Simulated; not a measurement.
# Y (P6_3/mmc, 2 atoms in the cell): free strain along c against strain, fitted and tested on a withheld row

System: Y (P6_3/mmc, 2 atoms in the cell), 2 Y in the cell. From the study “Y (P6_3/mmc, 2 atoms in the cell) under biaxial strain in the (0001) plane, that of a and b”.

Method: DFT PBEsol, scalar-relativistic, plane waves, PAW; PAW set soft_1. Settings shared by all rows: cutoff 420 eV, 15×15×8 k-mesh. The PAW files were made for PBE; the program adapts parts of them to the functional of the run, but their partial waves stay those of PBE, an approximation that was not tested in this session. Only the zone centre was solved, so an instability at another wavevector cannot show here.

Stress is positive in compression; energies are extrapolated to zero smearing, and E0 is that at rest; the edges not held and the atoms are relaxed in each cell; all runs use 15×15×8 k points and Methfessel-Paxton smearing of 0.2 eV.

Computed values, one withheld:

| strain (%) | free strain along c (%) |
| --- | --- |
| -4 | 2.626 |
| -3 | 1.910 |
| -2 | 1.224 |
| -1 | 0.582 |
| 0 | 0.000 |
| 1 | -0.559 |
| 2 | -1.071 |
| 3 | ? |
| 4 | -2.032 |

Q: What free strain along c should the row at strain = 3 % hold? Fit a suitable law to the other rows.

**Law.** A free edge answers a strain in proportion at first, so a cubic holds the ratio and its change. In symbols, y = c0 + c1 x + c2 x² + c3 x³, both in %, with free strain along c in %.

**Fit.** Least squares on 8 rows gives c0 = -0.0019692, c1 = -0.57219, c2 = 0.018855 and c3 = -6.5072e-4.

| strain (%) | computed | fit | computed − fit |
| --- | --- | --- | --- |
| -4 | 2.626 | 2.6301 | -0.0041 |
| -3 | 1.910 | 1.9019 | 0.0081 |
| -2 | 1.224 | 1.2230 | 0.0010 |
| -1 | 0.582 | 0.5897 | -0.0077 |
| 0 | 0.000 | -0.0020 | 0.0020 |
| 1 | -0.559 | -0.5560 | -0.0030 |
| 2 | -1.071 | -1.0761 | 0.0051 |
| 4 | -2.032 | -2.0307 | -0.0013 |

At zero strain the ratio is −c1 = 0.572, the biaxial relaxation ratio of this plane.

**Prediction.** At strain = 3 % the law predicts -1.5664 %. The computed value is -1.559 %, 0.0074 above the prediction (0.5 % of it). The row lies between fitted rows, so this is an interpolation. The miss is 1.5 times the rms residual of the fit, 0.0048.

Wall times in the study that this comes from, which may hold more runs than are used here (PBEsol, Y, 2 atoms, k-mesh 15×15×8, cutoff 420 eV), all on 4 threads of Intel Xeon at 2.50GHz (Skylake/Cascade Lake), shared host:

| run | runs | wall time |
| --- | --- | --- |
| cell relaxation | 10 | 19 to 26 s each |
| DFPT phonons | 9 | 57 to 74 s each |

[Hosts, paths, dates, database ids (printed as entryN), source tags and the programs' standing remarks are cut or masked in the printed files.]
